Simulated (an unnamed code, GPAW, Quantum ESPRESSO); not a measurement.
# Simulated XPS, UPS and emission spectra of Mg3Sb2, part 4 of 8

Wanted: projected DOS of Mg3Sb2, weighted into photoemission and X-ray emission spectra, at several levels of theory.

unnamed code, Quantum ESPRESSO 7.5 and GPAW 26.7.0; DFT, PBE, plane-wave PAW, default files, scalar-relativistic (the session's first sound run).

So far. Step 6 (The same cell in Quantum ESPRESSO): The run ends at a pressure of 0.87 GPa, with forces up to 0.47 eV/Å.

The database entry behind the starting cell differs from later determinations by our own check (about 0.5 % long), so it need not match the best structure at ambient conditions.

### Step 7. Quantum ESPRESSO: denser mesh

Level of this step: DFT, PBE, plane waves, ultrasoft GBRV pseudopotentials, scalar-relativistic (Quantum ESPRESSO).

The levels for the density of states are solved on the fixed potential, without another SCF cycle.

nscf.in reads:

```
&control
  calculation = 'nscf'
  prefix = 'pes'
  outdir = './tmp'
  pseudo_dir = './pp'
  verbosity = 'high'
/
&system
  ibrav = 0
  nat = 5
  ntyp = 2
  ecutwfc = 40.0
  ecutrho = 200.0
  occupations = 'smearing'
  nbnd = 44
  smearing = 'fd'
  degauss = 0.00367
/
&electrons
  conv_thr = 3e-08
  mixing_beta = 0.5
  electron_maxstep = 120
  diago_full_acc = .true.
/
ATOMIC_SPECIES
Sb 121.7600 sb_pbe_v1.4.uspp.F.UPF
Mg 24.3050 mg_pbe_v1.4.uspp.F.UPF
CELL_PARAMETERS angstrom
 4.582000000 0.000000000 0.000000000
 -2.291000000 3.968128400 0.000000000
 0.000000000 0.000000000 7.244000000
ATOMIC_POSITIONS crystal
Sb 0.666666667 0.333333333 0.765000000
Sb 0.333333333 0.666666667 0.235000000
Mg 0.000000000 0.000000000 0.000000000
Mg 0.666666667 0.333333333 0.370000000
Mg 0.333333333 0.666666667 0.630000000
K_POINTS automatic
12 12 8 0 0 0
```

On the command line:

```sh
> OMP_NUM_THREADS=1 mpirun -n 4 pw.x -nk 4 -in nscf.in > nscf.out
```

The program printed:

```text
[banner, memory and clock lines left out]
Program PWSCF v.7.5 starts

          URL

     Atomic positions and unit cell read from directory:
     ./tmp/pes.save/

     Message from routine setup:
     using ibrav=0 with symmetry is DISCOURAGED, use correct ibrav instead

     G-vector sticks info

     bravais-lattice index     =            0
     lattice parameter (alat)  =       8.6587  a.u.
     unit-cell volume          =     888.8241 (a.u.)^3
     number of atoms/cell      =            5
     number of atomic types    =            2
     number of electrons       =        60.00
     number of Kohn-Sham states=           44
     kinetic-energy cutoff     =      40.0000  Ry
     charge density cutoff     =     200.0000  Ry
     Exchange-correlation=  SLA  PW   PBX  PBC
                           (   1   4   3   4   0   0   0)

     celldm(1)=   8.658725  celldm(2)=   0.000000  celldm(3)=   0.000000
     celldm(4)=   0.000000  celldm(5)=   0.000000  celldm(6)=   0.000000

     crystal axes: (cart. coord. in units of alat)
               a(1) = (   1.000000   0.000000   0.000000 )
               a(2) = (  -0.500000   0.866025   0.000000 )
               a(3) = (   0.000000   0.000000   1.580969 )

     reciprocal axes: (cart. coord. in units 2 pi/alat)
               b(1) = (  1.000000  0.577350 -0.000000 )
               b(2) = (  0.000000  1.154701  0.000000 )
               b(3) = (  0.000000 -0.000000  0.632523 )

     PseudoPot. # 1 for Sb read from file:
     ./pp/sb_pbe_v1.4.uspp.F.UPF
     Pseudo is Ultrasoft + core correction, Zval = 15.0
     Generated by new atomic code, or converted to UPF format
     Using radial grid of  891 points,  6 beta functions with:
                l(1) =   0
                l(2) =   0
                l(3) =   1
                l(4) =   1
                l(5) =   2
                l(6) =   2
     Q(r) pseudized with  8 coefficients,  rinner =    1.350   1.350   1.350
                                                       1.350   1.350

     PseudoPot. # 2 for Mg read from file:
     ./pp/mg_pbe_v1.4.uspp.F.UPF
     Pseudo is Ultrasoft, Zval = 10.0
     Generated by new atomic code, or converted to UPF format
     Using radial grid of  821 points,  7 beta functions with:
                l(1) =   0
                l(2) =   0
                l(3) =   0
                l(4) =   1
                l(5) =   1
                l(6) =   2
                l(7) =   2
     Q(r) pseudized with  8 coefficients,  rinner =    1.200   1.200   1.200
                                                       1.200   1.200

     atomic species   valence    mass     pseudopotential
     Sb               15.00   121.76000     Sb( 1.00)
     Mg               10.00    24.30500     Mg( 1.00)

     12 Sym. Ops., with inversion, found

                                    s                        frac. trans.

      isym =  1     identity

 cryst.   s( 1) = (     1          0          0      )
                  (     0          1          0      )
                  (     0          0          1      )

 cart.    s( 1) = (  1.0000000  0.0000000  0.0000000 )
                  (  0.0000000  1.0000000  0.0000000 )
                  (  0.0000000  0.0000000  1.0000000 )

      isym =  2     180 deg rotation - cart. axis [1,0,0]

 cryst.   s( 2) = (     1          0          0      )
                  (    -1         -1          0      )
                  (     0          0         -1      )

 cart.    s( 2) = (  1.0000000  0.0000000  0.0000000 )
                  (  0.0000000 -1.0000000  0.0000000 )
                  (  0.0000000  0.0000000 -1.0000000 )

      isym =  3     120 deg rotation - cryst. axis [0,0,1]

 cryst.   s( 3) = (     0          1          0      )
                  (    -1         -1          0      )
                  (     0          0          1      )

 cart.    s( 3) = ( -0.5000000 -0.8660254  0.0000000 )
                  (  0.8660254 -0.5000000  0.0000000 )
                  (  0.0000000  0.0000000  1.0000000 )

      isym =  4     120 deg rotation - cryst. axis [0,0,-1]

 cryst.   s( 4) = (    -1         -1          0      )
                  (     1          0          0      )
                  (     0          0          1      )

 cart.    s( 4) = ( -0.5000000  0.8660254  0.0000000 )
                  ( -0.8660254 -0.5000000  0.0000000 )
                  (  0.0000000  0.0000000  1.0000000 )

      isym =  5     180 deg rotation - cryst. axis [0,1,0]

 cryst.   s( 5) = (    -1         -1          0      )
[...]
cart.    s( 5) = ( -0.5000000 -0.8660254  0.0000000 )
[...]
isym =  6     180 deg rotation - cryst. axis [1,1,0]

 cryst.   s( 6) = (     0          1          0      )
[...]
cart.    s( 6) = ( -0.5000000  0.8660254  0.0000000 )
[...]
isym =  7     inversion

 cryst.   s( 7) = (    -1          0          0      )
[...]
cart.    s( 7) = ( -1.0000000  0.0000000  0.0000000 )
[...]
isym =  8     inv. 180 deg rotation - cart. axis [1,0,0]

 cryst.   s( 8) = (    -1          0          0      )
[...]
cart.    s( 8) = ( -1.0000000  0.0000000  0.0000000 )
[...]
isym =  9     inv. 120 deg rotation - cryst. axis [0,0,1]

 cryst.   s( 9) = (     0         -1          0      )
[...]
cart.    s( 9) = (  0.5000000  0.8660254  0.0000000 )
[...]
isym = 10     inv. 120 deg rotation - cryst. axis [0,0,-1]

 cryst.   s(10) = (     1          1          0      )
[...]
cart.    s(10) = (  0.5000000 -0.8660254  0.0000000 )
[...]
isym = 11     inv. 180 deg rotation - cryst. axis [0,1,0]

 cryst.   s(11) = (     1          1          0      )
                  (     0         -1          0      )
                  (     0          0          1      )

 cart.    s(11) = (  0.5000000  0.8660254  0.0000000 )
                  (  0.8660254 -0.5000000  0.0000000 )
                  (  0.0000000  0.0000000  1.0000000 )

      isym = 12     inv. 180 deg rotation - cryst. axis [1,1,0]

 cryst.   s(12) = (     0         -1          0      )
                  (    -1          0          0      )
                  (     0          0          1      )

 cart.    s(12) = (  0.5000000 -0.8660254  0.0000000 )
                  ( -0.8660254 -0.5000000  0.0000000 )
                  (  0.0000000  0.0000000  1.0000000 )

   Cartesian axes

     site n.     atom                  positions (alat units)
         1        Sb     tau(   1) = (   0.5000000   0.2886751   1.2094413  )
[...]
Computing kpt #:    33  of    33 on this pool

     ethr =  5.00E-11,  avg # of iterations = 32.2

     End of band structure calculation

          k = 0.0000 0.0000 0.0000 (  3789 PWs)   bands (ev):

   -69.8412 -69.0404 -69.0393 -36.6039 -36.5993 -36.5993 -35.8148 -35.8148
   -35.8117 -35.8091 -35.8091 -35.8061 -21.0452 -21.0452 -21.0448 -21.0448
   -21.0421 -21.0420 -21.0272 -21.0272 -21.0251 -21.0251  -3.0779  -1.8676
     2.3132   6.1013   6.1013   6.8145   6.8145   7.1289   8.2934   8.4793
    10.2972  10.2972  11.2304  11.3193  11.3193  12.2780  12.3073  12.3073
    12.7064  12.7064  13.0128  13.8883

     occupation numbers
     1.0000   1.0000   1.0000   1.0000   1.0000   1.0000   1.0000   1.0000
     1.0000   1.0000   1.0000   1.0000   1.0000   1.0000   1.0000   1.0000
     1.0000   1.0000   1.0000   1.0000   1.0000   1.0000   1.0000   1.0000
     1.0000   1.0000   1.0000   0.9997   0.9997   0.8678   0.0000   0.0000
     0.0000   0.0000   0.0000   0.0000   0.0000   0.0000   0.0000   0.0000
     0.0000   0.0000   0.0000   0.0000

          k = 0.0000 0.0000 0.0791 (  3795 PWs)   bands (ev):

   -69.8412 -69.0404 -69.0393 -36.6039 -36.5993 -36.5993 -35.8148 -35.8148
   -35.8117 -35.8091 -35.8091 -35.8061 -21.0452 -21.0452 -21.0447 -21.0447
   -21.0421 -21.0420 -21.0272 -21.0272 -21.0251 -21.0251  -3.0448  -1.9371
     2.4551   6.1249   6.1249   6.6527   6.7880   6.7880   8.4993   8.6779
    10.2186  10.2186  11.1801  11.2725  11.2725  12.1051  12.2847  12.2847
    13.0945  13.0945  13.0953  13.8370

     occupation numbers
     1.0000   1.0000   1.0000   1.0000   1.0000   1.0000   1.0000   1.0000
[...]
0.0000   0.0000   0.0000   0.0000

          k = 0.0000 0.0000 0.1581 (  3772 PWs)   bands (ev):

[...]
12.9616  13.7820  13.7820  14.4136

     occupation numbers
[...]
0.0000   0.0000   0.0000   0.0000

          k = 0.0000 0.0000 0.2372 (  3772 PWs)   bands (ev):

[...]
13.3015  14.4205  14.5966  14.5966

     occupation numbers
[...]
0.0000   0.0000   0.0000   0.0000

          k = 0.0000 0.0000-0.3163 (  3760 PWs)   bands (ev):

[...]
13.8406  13.8601  14.7162  14.7162

     occupation numbers
[...]
0.0000   0.0000   0.0000   0.0000

          k = 0.0000 0.0962 0.0000 (  3793 PWs)   bands (ev):

[...]
12.9314  13.2183  13.5074  14.3286

     occupation numbers
[...]
0.0000   0.0000   0.0000   0.0000

          k = 0.0000 0.0962 0.0791 (  3809 PWs)   bands (ev):

[...]
12.8814  13.6078  13.6494  14.4165

     occupation numbers
[...]
0.0000   0.0000   0.0000   0.0000

          k = 0.0000 0.0962 0.1581 (  3797 PWs)   bands (ev):

[...]
13.3635  13.5105  14.3177  14.7192

     occupation numbers
[...]
0.0000   0.0000   0.0000   0.0000

          k = 0.0000 0.0962 0.2372 (  3797 PWs)   bands (ev):

[...]
occupation numbers
[...]
k = 0.0000 0.0962-0.3163 (  3792 PWs)   bands (ev):

[...]
occupation numbers
[...]
k = 0.0000 0.1925 0.0000 (  3811 PWs)   bands (ev):

[...]
occupation numbers
[...]
k = 0.0000 0.1925 0.0791 (  3801 PWs)   bands (ev):

[...]
occupation numbers
[...]
k = 0.0000 0.1925 0.1581 (  3806 PWs)   bands (ev):

[...]
occupation numbers
[...]
k = 0.0000 0.1925 0.2372 (  3798 PWs)   bands (ev):

[...]
occupation numbers
[...]
k = 0.0000 0.1925-0.3163 (  3802 PWs)   bands (ev):

[...]
occupation numbers
[...]
k = 0.0000 0.2887 0.0000 (  3801 PWs)   bands (ev):

[...]
occupation numbers
[...]
k = 0.0000 0.2887 0.0791 (  3806 PWs)   bands (ev):

[...]
k = 0.0000 0.2887 0.1581 (  3797 PWs)   bands (ev):

[...]
k = 0.0000 0.2887 0.2372 (  3794 PWs)   bands (ev):

[...]
k = 0.0000 0.2887-0.3163 (  3796 PWs)   bands (ev):

[...]
k = 0.0000 0.3849-0.3163 (  3784 PWs)   bands (ev):

[...]
k = 0.0000 0.4811-0.3163 (  3794 PWs)   bands (ev):

[...]
k = 0.0000-0.5774 0.0000 (  3812 PWs)   bands (ev):

[...]
k = 0.0000-0.5774 0.0791 (  3804 PWs)   bands (ev):

[...]
k = 0.0000-0.5774 0.1581 (  3788 PWs)   bands (ev):

[...]
k = 0.0000-0.5774 0.2372 (  3810 PWs)   bands (ev):

[...]
k = 0.0000-0.5774-0.3163 (  3824 PWs)   bands (ev):

[...]
k = 0.0833 0.1443-0.3163 (  3802 PWs)   bands (ev):

[...]
k = 0.0833 0.2406-0.3163 (  3794 PWs)   bands (ev):

[...]
k = 0.0833 0.3368-0.3163 (  3798 PWs)   bands (ev):

[...]
k = 0.0833 0.4330-0.3163 (  3802 PWs)   bands (ev):

[...]
k = 0.0833 0.5292-0.3163 (  3814 PWs)   bands (ev):

[...]
k = 0.1667 0.2887-0.3163 (  3804 PWs)   bands (ev):

[...]
k = 0.1667 0.3849-0.3163 (  3796 PWs)   bands (ev):

[...]
k = 0.1667 0.4811-0.3163 (  3798 PWs)   bands (ev):

[...]
k = 0.1667 0.5774-0.3163 (  3822 PWs)   bands (ev):

[...]
k = 0.2500 0.4330 0.2372 (  3786 PWs)   bands (ev):

[...]
k = 0.2500 0.4330-0.3163 (  3784 PWs)   bands (ev):

[...]
k = 0.2500 0.5292 0.0000 (  3796 PWs)   bands (ev):

[...]
occupation numbers
[...]
k = 0.2500 0.5292 0.0791 (  3794 PWs)   bands (ev):

[...]
occupation numbers
[...]
k = 0.2500 0.5292 0.1581 (  3779 PWs)   bands (ev):

[...]
occupation numbers
[...]
k = 0.2500 0.5292 0.2372 (  3787 PWs)   bands (ev):

[...]
occupation numbers
[...]
0.0000   0.0000   0.0000   0.0000

          k = 0.2500 0.5292-0.3163 (  3784 PWs)   bands (ev):

[...]
15.8378  15.8439  16.8985  17.9861

     occupation numbers
[...]
0.0000   0.0000   0.0000   0.0000

          k = 0.3333 0.5774 0.0000 (  3783 PWs)   bands (ev):

[...]
14.2373  14.4341  15.2462  16.2379

     occupation numbers
[...]
0.0000   0.0000   0.0000   0.0000

          k = 0.3333 0.5774 0.0791 (  3792 PWs)   bands (ev):

[...]
14.0871  14.0871  15.6501  16.5625

     occupation numbers
[...]
0.0000   0.0000   0.0000   0.0000   0.0000   0.0000   0.0000   0.0000
     0.0000   0.0000   0.0000   0.0000

          k = 0.3333 0.5774 0.1581 (  3774 PWs)   bands (ev):

   -69.8412 -69.0398 -69.0398 -36.6039 -36.5995 -36.5995 -35.8158 -35.8146
   -35.8146 -35.8084 -35.8063 -35.8063 -21.0456 -21.0451 -21.0451 -21.0439
   -21.0407 -21.0407 -21.0267 -21.0257 -21.0257 -21.0247  -1.6856  -1.6856
     3.0688   3.1941   3.1941   4.3014   5.4366   5.4366   8.1602  10.1797
    10.1797  11.2098  12.0661  12.1502  12.1502  13.3656  13.5784  13.5784
    14.7749  14.7749  16.2233  17.3197

     occupation numbers
     1.0000   1.0000   1.0000   1.0000   1.0000   1.0000   1.0000   1.0000
     1.0000   1.0000   1.0000   1.0000   1.0000   1.0000   1.0000   1.0000
     1.0000   1.0000   1.0000   1.0000   1.0000
```

This step gave:

* Fermi energy: 7.223 eV

(Continued in part 5 of 8.)

[Logs are printed without paths, hosts, clocks, repeated set-up lines and the standing remarks that a program may print on its own settings, such as how far it seeks lower states.]

[Hosts, paths, dates, database ids (printed as entryN), source tags and the programs' standing remarks are cut or masked in the printed files.]

[Maps of the electrostatic potential energy from the unnamed code leave out the sawtooth potential of an applied field or a dipole correction, so their vacuum need not be flat; work functions include it.]

[Peak lists hold at most the 14 tallest peaks of each spectrum; further lines can be left out.]
